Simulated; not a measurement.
# Where I_F puts its levels in the gap of LiF (Fm-3m)

Charge states of I_F in LiF (Fm-3m), set against the band edges. Model: a cell of 54 host atoms with 1 F taken out and 1 I put in.

Main program and level: unnamed code; place-levels on HSE06 runs: charge-transition levels and formation energies with image-charge correction and potential alignment at the atomic sites; PAW set soft_1.

## (1) Set-up

The cell holds 54 atoms: 27 Li, 26 F and 1 I. Its edges and angles: a = 8.499 Å, b = 8.499 Å, c = 8.499 Å, α = 60.0°, β = 60.0°, γ = 60.0°. It derives from LiF (space group Fm-3m). Nearest the centre at fractional (0.500, 0.500, 0.500): I28 at 0.00 Å, Li29 at 2.00 Å, Li35 at 2.00 Å, Li51 at 2.00 Å, Li47 at 2.00 Å, Li45 at 2.00 Å, Li33 at 2.00 Å, F12 at 2.83 Å.

Coordinates:

```xyz
54
Lattice="0.0000 6.0099 6.0099 6.0099 0.0000 6.0099 6.0099 6.0099 0.0000" Properties=species:S:1:pos:R:3 pbc="T T T"
Li    0.0000    0.0000    0.0000
F     2.0033    2.0033    2.0033
Li    2.0033    2.0033    0.0000
F     4.0066    4.0066    2.0033
Li    4.0066    4.0066    0.0000
F     6.0099    6.0099    2.0033
Li    2.0033    0.0000    2.0033
F     4.0066    2.0033    4.0066
Li    4.0066    2.0033    2.0033
F     6.0099    4.0066    4.0066
Li    6.0099    4.0066    2.0033
F     8.0132    6.0099    4.0066
Li    4.0066    0.0000    4.0066
F     6.0099    2.0033    6.0099
Li    6.0099    2.0033    4.0066
F     8.0132    4.0066    6.0099
Li    8.0132    4.0066    4.0066
F    10.0165    6.0099    6.0099
Li    0.0000    2.0033    2.0033
F     2.0033    4.0066    4.0066
Li    2.0033    4.0066    2.0033
F     4.0066    6.0099    4.0066
Li    4.0066    6.0099    2.0033
F     6.0099    8.0132    4.0066
Li    2.0033    2.0033    4.0066
F     4.0066    4.0066    6.0099
Li    4.0066    4.0066    4.0066
I     6.0099    6.0099    6.0099
Li    6.0099    6.0099    4.0066
F     8.0132    8.0132    6.0099
Li    4.0066    2.0033    6.0099
F     6.0099    4.0066    8.0132
Li    6.0099    4.0066    6.0099
F     8.0132    6.0099    8.0132
Li    8.0132    6.0099    6.0099
F    10.0165    8.0132    8.0132
Li    0.0000    4.0066    4.0066
F     2.0033    6.0099    6.0099
Li    2.0033    6.0099    4.0066
F     4.0066    8.0132    6.0099
Li    4.0066    8.0132    4.0066
F     6.0099   10.0165    6.0099
Li    2.0033    4.0066    6.0099
F     4.0066    6.0099    8.0132
Li    4.0066    6.0099    6.0099
F     6.0099    8.0132    8.0132
Li    6.0099    8.0132    6.0099
F     8.0132   10.0165    8.0132
Li    4.0066    4.0066    8.0132
F     6.0099    6.0099   10.0165
Li    6.0099    6.0099    8.0132
F     8.0132    8.0132   10.0165
Li    8.0132    8.0132    8.0132
F    10.0165   10.0165   10.0165
```

The host's dielectric constants go in as inputs: 2.09 for the electrons alone, 9.46 with the ions, from a response run on this crystal (DFPT, PBEsol) at that run's own cell.

The cell's shortest repeat is 8.5 Å.

## (2) Charge states

A transition level is the Fermi level at which two charge states cost the same, so each charge needs its own total energy, at its own relaxed structure.

Each atom starts 0.05 Å or so off its site in a random direction: a symmetric start keeps its symmetry, and would miss off-centre moves and Jahn–Teller distortions. Forces are taken at one point at (¼, ¼, ¼). The cell holds 1 electron more than the neutral one, with a uniform background that keeps it neutral on the whole. The electron count is odd, so at least one spin is unpaired; this run locks the moment at 1 μB.

One of the inputs; charge, spin and start change from state to state.

qm1_M1.relax/input.yaml reads:

```yaml
crystal:
  lattice:
    - [0.0, 2.00329385, 2.00329385]
    - [2.00329385, 0.0, 2.00329385]
    - [2.00329385, 2.00329385, 0.0]
  atoms:
    - { symbol: Li, position: [0.0, 0.0, 0.0] }
    - { symbol: F, position: [0.5, 0.5, 0.5] }
  supercell: [3, 3, 3]
  defects: [{ substitution: { at: 27, symbol: I } }]
total_charge: -1
basis:
  ecutwfc: 420
  xc_grid: 2
hamiltonian:
  xc: pbesol
  pseudopotentials: { kind: paw, paw: { folder: soft_1 }, xc_functional: pbe }
kpoints:
  mp_grid: { grid: [1, 1, 1], shift: [0.25, 0.25, 0.25] }
magnetization:
  spin_polarized: true
  initial_magnetization: 1
  spin_locking: { lock_magnetization: hard }
scf:
  occupations: { method: fixed }
  max_iter: 60
output:
  forces: true
  charged_corrections:
    epsilon: 2.09
    static_epsilon: 9.46
    defect_position: [0.5, 0.5, 0.5]
relax:
  f_tol: 0.02
  max_steps: 60
  random_displacement: { amplitude: 0.05, seed: 5047 }
checkpoint:
  write: "../qm1_M1.relax.run"
  compress: false
  write_wavefunctions: true
  write_every: 100000
```

On the command line:

```console
$ dft run input.yaml --threads 4 --pin off --max-ram 14131MiB --backend cpu --events-out ev --progress --plain --runs-dir out
```

Exact exchange opens the gap and lessens the self-interaction that spreads bound carriers; this run is a single point that starts from the saved hybrid relaxation.

The run of this state that the levels use, under HSE06:

qm1_M1.hybq/input.yaml reads:

```yaml
crystal:
  checkpoint: "../qm1_M1.hrelax.run"
  host: checkpoint
total_charge: -1
basis:
  ecutwfc: 420
  xc_grid: 2
hamiltonian:
  xc: hse06
  pseudopotentials: { kind: paw, paw: { folder: soft_1 } }
kpoints:
  mp_grid: { grid: [1, 1, 1], shift: [0.25, 0.25, 0.25] }
magnetization:
  spin_polarized: true
  initial_magnetization: 1
  spin_locking: { lock_magnetization: hard }
scf:
  occupations: { method: fermi_dirac, width: 0.01 }
  max_iter: 60
output:
  forces: true
  charged_corrections:
    epsilon: 2.09
    static_epsilon: 9.46
    defect_position: [0.5, 0.5, 0.5]
  eigenvalues: true
checkpoint:
  read: "../qm1_M1.hrelax.run"
  write: "../qm1_M1.hybq.run"
  compress: false
  write_wavefunctions: false
  write_every: 100000
```

Relaxations under PBEsol at one point at (¼, ¼, ¼); times on 4 threads of Arm Neoverse V1, shared host:

```tsv
charge	moment (μB)	occupations	outcome	steps	largest displacement against the far atoms (Å)	time
−1	1	fixed	converged	6	0.39	47 s
0	0	fixed	converged	5	0.38	21 s
+1	1	fixed	not converged	-	-	41 s
+1	1	fermi-dirac	converged	8	0.43	88 s
```

Relaxations under HSE06 at the zone centre alone; times on 4 threads of Arm Neoverse V1, shared host:

```tsv
charge	moment (μB)	occupations	outcome	steps	largest displacement against the far atoms (Å)	time
−1	1	fixed	converged	3	0.42	2.8 min
0	0	fixed	converged	5	0.42	2 min
+1	1	fermi-dirac	converged	3	0.43	3.3 min
```

Single points under HSE06 at one point at (¼, ¼, ¼); times on 4 threads of Arm Neoverse V1, shared host:

```tsv
charge	moment (μB)	occupations	outcome	time
−1	1	fermi-dirac	converged	2.9 min
0	0	fermi-dirac	converged	67 s
+1	1	fermi-dirac	converged	3 min
```

Distances (Å) from I28 to the nearest atoms after relaxation with HSE06:

```tsv
charge	moment (μB)	1.	2.	3.	4.	5.	6.
−1	1	Li 2.36	Li 2.36	Li 2.36	Li 2.36	Li 2.36	Li 2.36
0	0	Li 2.36	Li 2.36	Li 2.36	Li 2.36	Li 2.36	Li 2.36
+1	1	Li 2.39	Li 2.39	Li 2.39	Li 2.40	Li 2.40	Li 2.40
```

## (3) Levels against the band edges, HSE06, the zone centre alone

Exact exchange opens the gap and lessens the self-interaction that spreads bound carriers; this run is a single point that starts from the saved hybrid relaxation.

qm1_M1.hyb/input.yaml, as its differences from qm1_M1.hybq/input.yaml of step 2:

```diff
@@ -11,3 +11,3 @@
 kpoints:
-  mp_grid: { grid: [1, 1, 1], shift: [0.25, 0.25, 0.25] }
+  mp_grid: { grid: [1, 1, 1] }
 magnetization:
@@ -26,5 +26,11 @@
   eigenvalues: true
+  eigenstates: { localisation: true }
+  populations: true
+  efg: {}
+  write_density: true
+  write_potential: true
+  volumetric_format: npy
 checkpoint:
   read: "../qm1_M1.hrelax.run"
-  write: "../qm1_M1.hybq.run"
+  write: "../qm1_M1.hyb.run"
   compress: false
```

Wall time 70 s (4 threads of Arm Neoverse V1, shared host); peak memory 1.3 GiB; 4.4 min of CPU time.

levels.hyb.yaml reads:

```yaml
host:
  run: host.hyb.run
states: [qm1_M1.hyb.run, q0.hyb.run, qp1_M1.hyb.run]
geometry_from:
  qm1_M1.hyb.run: qm1_M1.hrelax.run
  q0.hyb.run: q0.hrelax.run
  qp1_M1.hyb.run: qp1_M1.hrelax.run
chemical_potentials:
  F:
    energy: -805.253989
    dataset: "<sha256 of the dataset>"
  I:
    energy: -7517.562368
    dataset: "<sha256 of the dataset>"
```

On the command line:

```console
$ dft place-levels levels.hyb.yaml -- --threads 4 --pin off --max-ram 14131MiB
```

Numbers of over 12 decimals in the logs are rounded to 6 here.

The program printed:

```text
(+1/0) 3.471 eV above the valence edge, 8.088 eV under the conduction edge
(0/-1) 11.611 eV above the valence edge, in the conduction band
formation energy of charge +1: +5.763 eV with the Fermi level at the valence edge
formation energy of charge 0: +9.233 eV with the Fermi level at the valence edge
formation energy of charge -1: +20.844 eV with the Fermi level at the valence edge
  edges by hse06, gap 11.559 eV; the host is sampled to repeats of 8.50 Å
[... the lines on each state left out ...]
```

Run time: 0.23 s. Hardware: 4 threads.

Under HSE06 the gap is 11.56 eV, (+1/0) 3.47, (0/−1) 11.61 (outside the gap) eV.

## (4) Placing the levels, HSE06, one point at (¼, ¼, ¼)

A charged cell interacts with its images and the background, and its potential has another zero than the host's. place-levels removes the first by a point-charge model, screened by the static dielectric constant since the ions have relaxed around the charge, and the second by comparing potentials at atoms far from the defect.

The host is a run of the defect-free crystal in the same cutoffs, grids and k-points, so that basis and sampling errors cancel in part in the differences. The host is run in a cell of 2 atoms on a matching mesh. Its band edges are searched through the zone by a band path, so the gap is smaller than, or equal to, that on the mesh. Chemical potentials are energies per atom of F (F2 molecule) and I (solid I2 (Cmce)), run with the same functional and cutoff.

levels.hybq.yaml reads:

```yaml
host:
  run: host.hybq.run
states: [qm1_M1.hybq.run, q0.hybq.run, qp1_M1.hybq.run]
geometry_from:
  qm1_M1.hybq.run: qm1_M1.hrelax.run
  q0.hybq.run: q0.hrelax.run
  qp1_M1.hybq.run: qp1_M1.hrelax.run
chemical_potentials:
  F:
    energy: -805.253989
    dataset: "<sha256 of the dataset>"
  I:
    energy: -7517.562368
    dataset: "<sha256 of the dataset>"
```

On the command line:

```console
$ dft place-levels levels.hybq.yaml -- --threads 4 --pin off --max-ram 14131MiB
```

The program printed:

```text
[... repeated set-up lines and file paths are left out, and long positions are rounded to six places ...]
(+1/0) 3.439 eV above the valence edge, 8.112 eV under the conduction edge
(0/-1) 11.626 eV above the valence edge (+11.823 eV without the band-filling correction), in the conduction band
formation energy of charge +1: +5.686 eV with the Fermi level at the valence edge
formation energy of charge 0: +9.125 eV with the Fermi level at the valence edge
formation energy of charge -1: +20.751 eV with the Fermi level at the valence edge
  edges by hse06, gap 11.551 eV; the host is sampled to repeats of 8.50 Å
  the defect's cells are sampled to repeats of 8.50 Å, like sampling
  charge +1: -34141.0163 eV with its correction of +1.174 eV, at epsilon 9.46, aligned at sites: +0.8838 eV, mean over 21 atomic sites at or beyond 4.25 Å from the defect at [0.5000, 0.5000, 0.5000], with +0.000000 for the charge's moments and without [...]
  charge 0: +0.000 eV for its dipole among its images, +0.000 omitted
  charge -1: -34126.9919 eV with its correction of -0.675 eV, at epsilon 9.46, aligned at sites: +0.9655 eV, mean over 21 atomic sites at or beyond 4.25 Å from the defect at [0.5000, 0.5000, 0.5000], with -0.000000 for the charge's moments and without [...]
  of the host: (host) hybrid's levels can ripple along a path where its exchange mesh is coarse, and an extremum then takes the crest, of which none of its warnings tells: converge the edges in the exchange mesh (kpoints.mp_grid)
  of states[2] (qp1_M1.hybq.run): how wide its charge is, is not read beside other atoms or cores, and a band state would take no correction. [...]
  of states[1] (q0.hybq.run): its alignment with the host at atomic sites is doubtful: the cell is too small to show whether the defect's potential has decayed: take a larger one
  of states[0] (qm1_M1.hybq.run): how wide its charge is, is not read beside other atoms or cores, and a band state would take no correction. [...]
```

The job ended after 0.18 s (4 threads).

Under HSE06 the gap is 11.55 eV, (+1/0) 3.44, (0/−1) 11.63 (outside the gap) (with band filling) eV; the stage before (HSE06, at other k-points) gave a gap of 11.56 eV and levels within 0.03 eV of these.

Levels between the charges placed, in eV above the valence top:

```tsv
	gap (eV)	(+1/0)	(0/−1)
HSE06	11.55	3.44	11.63
```

Corrections by state:

```tsv
charge	moment (μB)	image terms and alignment (eV)	band filling (eV)	ε used	over the lowest of its charge, as the program ranks them, band filling apart (eV)
+1	1.0	1.174	-	9.46	0.000
0	0.0	0.000	-	-	0.000
−1	1.0	-0.675	-0.197	9.46	0.000
```

From the program's caveats on the states, each cut to its opening words:

- charge +1 (1 μB), −1 (1 μB): how wide its charge is, is not read beside other atoms or cores, and a band state would take no correction
- charge +1 (1 μB), 0, −1 (1 μB): its alignment with the host at atomic sites is doubtful: the cell is too small to show whether the defect's potential has decayed: take a larger one
- charge +1 (1 μB), −1 (1 μB): flagged: stability check not made
- charge −1 (1 μB): a band-filling correction moves a carrier to the host's band edge, which changes its energy by -0.197 eV
- charge −1 (1 μB): flagged: gap may close across zone

Chemical potentials of the elements' reference phases, run alike. Formation energy by charge state (elemental references; gap 11.55 eV):

```tsv
charge	at valence top (eV)	at conduction bottom (eV)	correction included (eV)
+1	5.69	17.24	1.17
0	9.12	9.12	0.00
−1	20.75	9.20	-0.87
```

Fermi level (eV), lowest formation energy (eV) and a bar from the least value:
```
     0.00       5.69 
     1.05       6.73 #########
     2.10       7.78 ##################
     3.15       8.83 ###########################
     4.20       9.12 ##############################
     5.25       9.12 ##############################
     6.30       9.12 ##############################
     7.35       9.12 ##############################
     8.40       9.12 ##############################
     9.45       9.12 ##############################
    10.50       9.12 ##############################
    11.55       9.12 ##############################
```

## (5) Side by side

Levels between neighbouring charges, in eV above each run's own valence top:

```tsv
	gap (eV)	(+1/0)	(0/−1)	CPU time a state at this stage (restarts are quicker than cold starts)
HSE06, zone centre alone	11.56	3.47	11.61	3.2 min
HSE06, (¼, ¼, ¼)	11.55	3.44	11.63	8.7 min
```

## (6) Results

* gap of the host: 11.55 eV (HSE06)
* level (plus 1/0): 3.44 eV above the valence top
* level (0/minus 1): 11.63 eV above the valence top, past the conduction bottom (11.82 eV above the valence top without the band-filling term)
* lowest of the charges placed, just above the valence top (0.02 eV): +1
* lowest of the charges placed, just below the conduction bottom (0.02 eV): 0
* lowest formation energy at mid-gap of the charges run, elemental references: 9.12 eV

What this shows: Of the charges placed (−1, 0 and +1), the lowest changes at 3.44 eV (+1/0) above the valence top, in a gap of 11.55 eV. Charges above +1 were not placed, so these runs say nothing of levels that involve them. States placed: +1 at 1 μB; 0 at 0 μB; −1 at 1 μB. Other spin states or structures, where not listed, weren't placed. The program finds carriers beyond a band edge of the host and adds a band-filling term at charge −1 (-0.20 eV); steps to such a charge show no bound level, and a defect level inside a band would be read the same way. I is taken at its element; compounds, which aren't counted here, bound the chemical potentials and would shift these formation energies. The program doubts the alignment of potentials for at least one state, a sign that the cell is small. What this leaves open: one k-point off the zone centre stands for the whole zone; the images are only 8.5 Å apart; where a gas molecule sets a chemical potential or the host's formation energy, its binding is uncorrected; spin–orbit coupling, which can matter with heavy atoms, is left out.

[Logs are printed without paths, hosts, clocks, repeated set-up lines and the standing remarks that a program may print on its own settings, such as how far it seeks lower states.]

[Hosts, paths, dates, database ids (printed as entryN), source tags and the programs' standing remarks are cut or masked in the printed files.]

[Where a table of states has a column of steps, it counts the stored structures, which are thinned; the runs took as many ionic steps or more.]

[A defect's name tells the site on which it was built; relaxed atoms can leave that site.]

[For some hosts the program warned that the k-mesh of the response run may be too coarse for force constants and the static dielectric constant; such warnings are not shown here.]
